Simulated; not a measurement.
# LiF (Fm-3m):Cl_F, thermodynamic levels from a 54-atom cell

Aim: at which Fermi levels does Cl_F in LiF (Fm-3m) change its charge? The model is a cell of 54 host atoms with 1 F taken out and 1 Cl put in.

Method: place-levels on PBEsol runs: charge-transition levels and formation energies with image-charge correction and potential alignment at the atomic sites; PAW set soft_1.

### Step 1. Set-up

The cell holds 54 atoms: 27 Li, 26 F and 1 Cl. Its edges and angles: a = 8.499 Å, b = 8.499 Å, c = 8.499 Å, α = 60.0°, β = 60.0°, γ = 60.0°. It derives from LiF (space group Fm-3m). Nearest the centre at fractional (0.500, 0.500, 0.500): Cl28 at 0.00 Å, Li29 at 2.00 Å, Li35 at 2.00 Å, Li51 at 2.00 Å, Li47 at 2.00 Å, Li45 at 2.00 Å, Li33 at 2.00 Å, F12 at 2.83 Å.

Known beforehand: the electronic dielectric constant, 2.09, and the static one, 9.46, from a response run on this crystal (DFPT, PBEsol) at that run's own cell.

The cell's shortest repeat is 8.5 Å.

### Step 2. Charge states

A transition level is the Fermi level at which two charge states cost the same, so each charge needs its own total energy, at its own relaxed structure.

Each atom starts 0.05 Å or so off its site in a random direction: a symmetric start keeps its symmetry, and would miss off-centre moves and Jahn–Teller distortions. Forces are taken at one point at (¼, ¼, ¼). The cell holds 1 electron more than the neutral one, with a uniform background that keeps it neutral on the whole. The electron count is odd, so at least one spin is unpaired; this run locks the moment at 1 μB.

The sampling was tested on the host first: at the k-points planned (1x1x1 shifted 0.25 0.25 0.25) its energy lies 0.006 eV an atom from the dense-mesh value, under the bound of 0.02 eV set for this test; that bounds the host's error, not the defect's.

One state's input; the others differ in charge, spin, start and seed, and in occupations where the table says so.

Contents of qm1_M1.relax/input.yaml:

```yaml
crystal:
  lattice:
    - [0.0, 6.00988155, 6.00988155]
    - [6.00988155, 0.0, 6.00988155]
    - [6.00988155, 6.00988155, 0.0]
  atoms:
    - { symbol: Li, position: [0.0, 0.0, 0.0] }
    - { symbol: F, position: [0.16666667, 0.16666667, 0.16666667] }
[... 7 atom lines left out ...]
    - { symbol: F, position: [0.16666667, 0.5, 0.5] }
[... 1 atom line left out ...]
    - { symbol: F, position: [0.16666667, 0.5, 0.83333333] }
[... 3 atom lines left out ...]
    - { symbol: F, position: [0.16666667, 0.83333333, 0.5] }
    - { symbol: Li, position: [0.0, 0.66666667, 0.66666667] }
[... 4 atom lines left out ...]
    - { symbol: F, position: [0.5, 0.16666667, 0.5] }
[... 1 atom line left out ...]
    - { symbol: F, position: [0.5, 0.16666667, 0.83333333] }
[... 1 atom line left out ...]
    - { symbol: F, position: [0.5, 0.5, 0.16666667] }
[... 1 atom line left out ...]
    - { symbol: Cl, position: [0.5, 0.5, 0.5] }
    - { symbol: Li, position: [0.33333333, 0.33333333, 0.66666667] }
    - { symbol: F, position: [0.5, 0.5, 0.83333333] }
[... 1 atom line left out ...]
    - { symbol: F, position: [0.5, 0.83333333, 0.16666667] }
    - { symbol: Li, position: [0.33333333, 0.66666667, 0.33333333] }
    - { symbol: F, position: [0.5, 0.83333333, 0.5] }
    - { symbol: Li, position: [0.33333333, 0.66666667, 0.66666667] }
[... 4 atom lines left out ...]
    - { symbol: F, position: [0.83333333, 0.16666667, 0.5] }
[... 3 atom lines left out ...]
    - { symbol: F, position: [0.83333333, 0.5, 0.16666667] }
    - { symbol: Li, position: [0.66666667, 0.33333333, 0.33333333] }
    - { symbol: F, position: [0.83333333, 0.5, 0.5] }
    - { symbol: Li, position: [0.66666667, 0.33333333, 0.66666667] }
[... 3 atom lines left out ...]
    - { symbol: Li, position: [0.66666667, 0.66666667, 0.33333333] }
[... 2 atom lines left out ...]
    - { symbol: F, position: [0.83333333, 0.83333333, 0.83333333] }
  host:
    repeats: [3, 3, 3]
    atoms:
      - { symbol: Li, position: [0.0, 0.0, 0.0] }
      - { symbol: F, position: [0.5, 0.5, 0.5] }
total_charge: -1
basis:
  ecutwfc: 420
  xc_grid: 2
hamiltonian:
  xc: pbesol
  pseudopotentials: { kind: paw, paw: { folder: soft_1 }, xc_functional: pbe }
kpoints:
  mp_grid: { grid: [1, 1, 1], shift: [0.25, 0.25, 0.25] }
magnetization:
  spin_polarized: true
  initial_magnetization: 1
  spin_locking: { lock_magnetization: hard }
scf:
  occupations: { method: fixed }
  max_iter: 100
output:
  forces: true
  charged_corrections:
    epsilon: 2.09
    static_epsilon: 9.46
    defect_position: [0.5, 0.5, 0.5]
relax:
  f_tol: 0.02
  max_steps: 80
  random_displacement: { amplitude: 0.05, seed: 8671 }
checkpoint:
  write: "../qm1_M1.relax.run"
  compress: false
  write_wavefunctions: true
  write_every: 100000
```

Run with:

```bash
> dft run input.yaml --threads 4 --pin off --max-ram 7536MiB --backend cpu --events-out ev --progress --plain --runs-dir out
```

The relaxed structure is kept and the sampling changed to a 2×2×2 shifted mesh.

The run of this state that the levels use, under PBEsol:

Contents of qm1_M1.point/input.yaml:

```yaml
crystal:
  checkpoint: "../qm1_M1.relax.run"
  host: checkpoint
total_charge: -1
basis:
  ecutwfc: 420
  xc_grid: 2
hamiltonian:
  xc: pbesol
  pseudopotentials: { kind: paw, paw: { folder: soft_1 }, xc_functional: pbe }
kpoints:
  mp_grid: { grid: [2, 2, 2], shift: [0.5, 0.5, 0.5] }
magnetization:
  spin_polarized: true
  initial_magnetization: 1
  spin_locking: { lock_magnetization: hard }
scf:
  occupations: { method: fermi_dirac, width: 0.01 }
  max_iter: 100
output:
  forces: true
  eigenvalues: true
  charged_corrections:
    epsilon: 2.09
    static_epsilon: 9.46
    defect_position: [0.5, 0.5, 0.5]
  eigenstates: { localisation: true }
  populations: true
  efg: {}
  band_densities: [{ bands: [v1, v1] }, { bands: [c1, c1] }]
  write_density: true
  write_potential: true
  volumetric_format: npy
  elf: true
checkpoint:
  read: "../qm1_M1.relax.run"
  write: "../qm1_M1.point.run"
  compress: false
  write_wavefunctions: false
  write_every: 100000
```

Relaxations under PBEsol at one point at (¼, ¼, ¼); times on 4 threads of Arm Neoverse V1, shared host:

| charge | moment (μB) | occupations | outcome | steps | largest displacement against the far atoms (Å) | time |
| --- | --- | --- | --- | --- | --- | --- |
| −1 | 1 | fixed | converged | 5 | 0.19 | 39 s |
| 0 | 0 | fixed | converged | 5 | 0.19 | 19 s |
| +1 | 1 | fixed | not converged | - | - | 58 s |
| +1 | 1 | fermi-dirac | converged | 21 | 0.28 | 4.3 min |

Single points under PBEsol at a 2×2×2 shifted mesh; times on 4 threads of Arm Neoverse V1, shared host:

| charge | moment (μB) | occupations | outcome | time |
| --- | --- | --- | --- | --- |
| −1 | 1 | fermi-dirac | converged | 75 s |
| 0 | 0 | fermi-dirac | converged | 32 s |
| +1 | 1 | fermi-dirac | converged | 76 s |

Distances (Å) from Cl28 to the nearest atoms after relaxation with PBEsol:

| charge | moment (μB) | 1. | 2. | 3. | 4. | 5. | 6. |
| --- | --- | --- | --- | --- | --- | --- | --- |
| −1 | 1 | Li 2.19 | Li 2.19 | Li 2.19 | Li 2.19 | Li 2.19 | Li 2.19 |
| 0 | 0 | Li 2.19 | Li 2.19 | Li 2.19 | Li 2.19 | Li 2.19 | Li 2.19 |
| +1 | 1 | Li 2.24 | Li 2.24 | Li 2.26 | Li 2.26 | Li 2.27 | Li 2.27 |

### Step 3. Levels against the band edges, PBEsol

A charged cell interacts with its images and the background, and its potential has another zero than the host's. place-levels removes the first by a point-charge model, screened by the static dielectric constant since the ions have relaxed around the charge, and the second by comparing potentials at atoms far from the defect.

The host is a run of the defect-free crystal in the same cutoffs, grids and k-points, so that basis and sampling errors cancel in part in the differences. The host is run in a cell of 2 atoms on a matching mesh. Its band edges are searched through the zone by a band path, so the gap is smaller than, or equal to, that on the mesh. Chemical potentials are energies per atom of F (F2 molecule) and Cl (Cl2 molecule), run with the same functional and cutoff.

Contents of levels.point.yaml:

```yaml
host:
  run: host.point.run
states: [qm1_M1.point.run, q0.point.run, qp1_M1.point.run]
geometry_from:
  qm1_M1.point.run: qm1_M1.relax.run
  q0.point.run: q0.relax.run
  qp1_M1.point.run: qp1_M1.relax_smeared.run
chemical_potentials:
  F:
    energy: -797.650638
    dataset: "<sha256 of the dataset>"
  Cl:
    energy: -1060.712045
    dataset: "<sha256 of the dataset>"
epsilon: 2.09
static_epsilon: 9.46
vertical:
  - { from: qm1_M1.point.run, to: qm1_M1.point_neutral.run }
  - { from: qp1_M1.point.run, to: qp1_M1.point_neutral.run }
```

Run with:

```bash
> dft place-levels levels.point.yaml -- --threads 4 --pin off --max-ram 7536MiB
```

Numbers of over 12 decimals in the logs are rounded to 6 here.

The log of the run:

```text
[... repeated set-up lines and file paths are left out, and long positions are rounded to six places ...]
(+1/0) 0.438 eV above the valence edge, 8.620 eV under the conduction edge
(0/-1) 9.128 eV above the valence edge (+9.882 eV without the band-filling correction), in the conduction band
formation energy of charge +1: +3.189 eV with the Fermi level at the valence edge
formation energy of charge 0: +3.627 eV with the Fermi level at the valence edge
formation energy of charge -1: +12.755 eV with the Fermi level at the valence edge
vertical -1 to 0: no energy, since no alignment is typed
  the change from vertical[0].from (qm1_M1.point.run) to vertical[0].to (qm1_M1.point_neutral.run): by its potential at epsilon 2.09 it stands at 0.000 0.001 0.999, with an rms radius of about 4.0 Å (2.3 2.3 2.3 Å across the planes of the cell's vectors); [...]
vertical +1 to 0: no energy, since no alignment is typed
  the change from vertical[1].from (qp1_M1.point.run) to vertical[1].to (qp1_M1.point_neutral.run): by its potential at epsilon 2.09 it stands at 0.499 0.500 0.500, with an rms radius of about 2.3 Å (1.5 0.9 1.4 Å across the planes of the cell's vectors); [...]
  edges by pbesol, gap 9.057 eV; the host is sampled to repeats of 17.00 Å
  the defect's cells are sampled to repeats of 17.00 Å, like sampling
  charge +1: -27438.0226 eV with its correction of +0.577 eV, at epsilon 9.46, aligned at sites: +0.2868 eV, mean over 21 atomic sites at or beyond 4.25 Å from the defect at [0.5000, 0.5000, 0.5000], with +0.000000 for the charge's moments and without [...]
  states[2] (qp1_M1.point.run): levels filled in part (TS 0.002 eV): its energy is of no whole electron's
  charge 0: +0.000 eV for its dipole among its images, +0.000 omitted
  charge -1: -27425.7093 eV with its correction of -0.117 eV, at epsilon 9.46, aligned at sites: +0.4076 eV, mean over 21 atomic sites at or beyond 4.25 Å from the defect at [0.5000, 0.5000, 0.5000], with -0.000000 for the charge's moments and without [...]
  of states[2] (qp1_M1.point.run): it parts from the run at its places by a charge that spreads by about 1.5 Å along one vector (1.2 Å or more is wide), by its potential at epsilon 2.09, taken for that of held ions (one typed too small widens it), where the [...]
  of states[1] (q0.point.run): its alignment with the host at atomic sites is doubtful: the cell is too small to show whether the defect's potential has decayed: take a larger one
  of states[0] (qm1_M1.point.run): it parts from the run at its places by a charge that spreads by about 2.3 Å along one vector (1.2 Å or more is wide), by its potential at epsilon 2.09, taken for that of held ions (one typed too small widens it), where the [...]
  of vertical[0].from (qm1_M1.point.run): its moments are held at its close (magnetization.spin_locking), by a field of 0.190 eV a Bohr magneton, and its energy and levels are of the state that this holds: a run that lets them go can end lower; [...]
  vertical[1].from (qp1_M1.point.run): levels filled in part (TS 0.002 eV): its energy is of no whole electron's
  of vertical[1].from (qp1_M1.point.run): it parts from the run at its places by a charge that spreads by about 1.5 Å along one vector (1.2 Å or more is wide), by its potential at epsilon 2.09, taken for that of held ions (one typed too small widens it), [...]
```

It took 0.33 s on 4 threads of Arm Neoverse V1, shared host.

Levels between the charges placed, in eV above the valence top:

|  | gap (eV) | (+1/0) | (0/−1) |
| --- | --- | --- | --- |
| PBEsol | 9.06 | 0.44 | 9.13 |

Corrections by state:

| charge | moment (μB) | image terms and alignment (eV) | band filling (eV) | ε used | over the lowest of its charge, as the program ranks them, band filling apart (eV) |
| --- | --- | --- | --- | --- | --- |
| +1 | 1.0 | 0.577 | - | 9.46 | 0.000 |
| 0 | 0.0 | 0.000 | - | - | 0.000 |
| −1 | 1.0 | -0.117 | -0.755 | 9.46 | 0.000 |

The charged structures listed were also run neutral, and place-levels reads from each pair, by the potential or the spins, how wide the charge is by which they differ; that can be the carrier of either run.

| charge | rms radius (Å) | spread where it is widest against the cell (Å) | wide from (Å) | reading |
| --- | --- | --- | --- | --- |
| +1 | 2.3 | 1.51 | 1.20 | wide |
| −1 | 4.0 | 2.28 | 1.20 | wide |

The neutral runs of these pairs need not share the spin of the lowest neutral state, and very wide values only mean spread over the cell.

From the program's caveats on the states, each cut to its opening words:

- charge +1 (1 μB): it parts from the run at its places by a charge that spreads by about 1.5 Å along one vector (1.2 Å or more is wide), by its potential at epsilon 2.09, taken [...]
- charge +1 (1 μB), 0, −1 (1 μB): its alignment with the host at atomic sites is doubtful: the cell is too small to show whether the defect's potential has decayed: take a larger one
- charge −1 (1 μB): it parts from the run at its places by a charge that spreads by about 2.3 Å along one vector (1.2 Å or more is wide), by its potential at epsilon 2.09, taken [...]
- charge −1 (1 μB): a band-filling correction moves a carrier to the host's band edge, which changes its energy by -0.755 eV
- charge −1 (1 μB): its moments are held at its close (magnetization.spin_locking), by a field of 0.190 eV a Bohr magneton, and its energy and levels are of the state that this [...]

Chemical potentials of the elements' reference phases, run alike. Formation energy by charge state (elemental references; gap 9.06 eV):

| charge | at valence top (eV) | at conduction bottom (eV) | correction included (eV) |
| --- | --- | --- | --- |
| +1 | 3.19 | 12.25 | 0.58 |
| 0 | 3.63 | 3.63 | 0.00 |
| −1 | 12.75 | 3.70 | -0.87 |

(Fermi level (eV), lowest formation energy (eV)): (0.00, 3.19), (0.82, 3.63), (1.65, 3.63), (2.47, 3.63), (3.29, 3.63), (4.11, 3.63), (4.94, 3.63), (5.77, 3.63), (6.59, 3.63), (7.41, 3.63), (8.23, 3.63), (9.06, 3.63)

### Step 4. Outcome

| Item | Value |
| --- | --- |
| gap of the host | 9.06 eV (PBEsol) |
| level (plus 1/0) | 0.44 eV above the valence top |
| level (0/minus 1) | 9.13 eV above the valence top, past the conduction bottom (9.88 eV above the valence top without the band-filling term) |
| lowest of the charges placed, just above the valence top (0.02 eV) | +1 |
| lowest of the charges placed, just below the conduction bottom (0.02 eV) | 0 |
| lowest formation energy at mid-gap of the charges run, elemental references | 3.63 eV |

In words: Of the charges placed (−1, 0 and +1), the lowest changes at 0.44 eV (+1/0) above the valence top, in a gap of 9.06 eV. (+1/0) lies nearer to a band edge than the share of the finite-size correction in it (0.58 eV), and that correction holds for a localised charge alone. Charges above +1 were not placed, so these runs say nothing of levels that involve them. States placed: +1 at 1 μB; 0 at 0 μB; −1 at 1 μB. Other spin states or structures, where not listed, weren't placed. The program finds carriers beyond a band edge of the host and adds a band-filling term at charge −1 (-0.75 eV); steps to such a charge show no bound level, and a defect level inside a band would be read the same way. Cl is taken at its element; compounds, which aren't counted here, bound the chemical potentials and would shift these formation energies. The program doubts the alignment of potentials for at least one state, a sign that the cell is small. Keep in mind: the images are only 8.5 Å apart; PBEsol makes the gap too small and tends to spread out bound carriers; where a gas molecule sets a chemical potential or the host's formation energy, its binding is uncorrected.

[Logs are printed without paths, hosts, clocks, repeated set-up lines and the standing remarks that a program may print on its own settings, such as how far it seeks lower states.]

[Hosts, paths, dates, database ids (printed as entryN), source tags and the programs' standing remarks are cut or masked in the printed files.]

[Where a table of states has a column of steps, it counts the stored structures, which are thinned; the runs took as many ionic steps or more.]

[A defect's name tells the site on which it was built; relaxed atoms can leave that site.]

[For some hosts the program warned that the k-mesh of the response run may be too coarse for force constants and the static dielectric constant; such warnings are not shown here.]
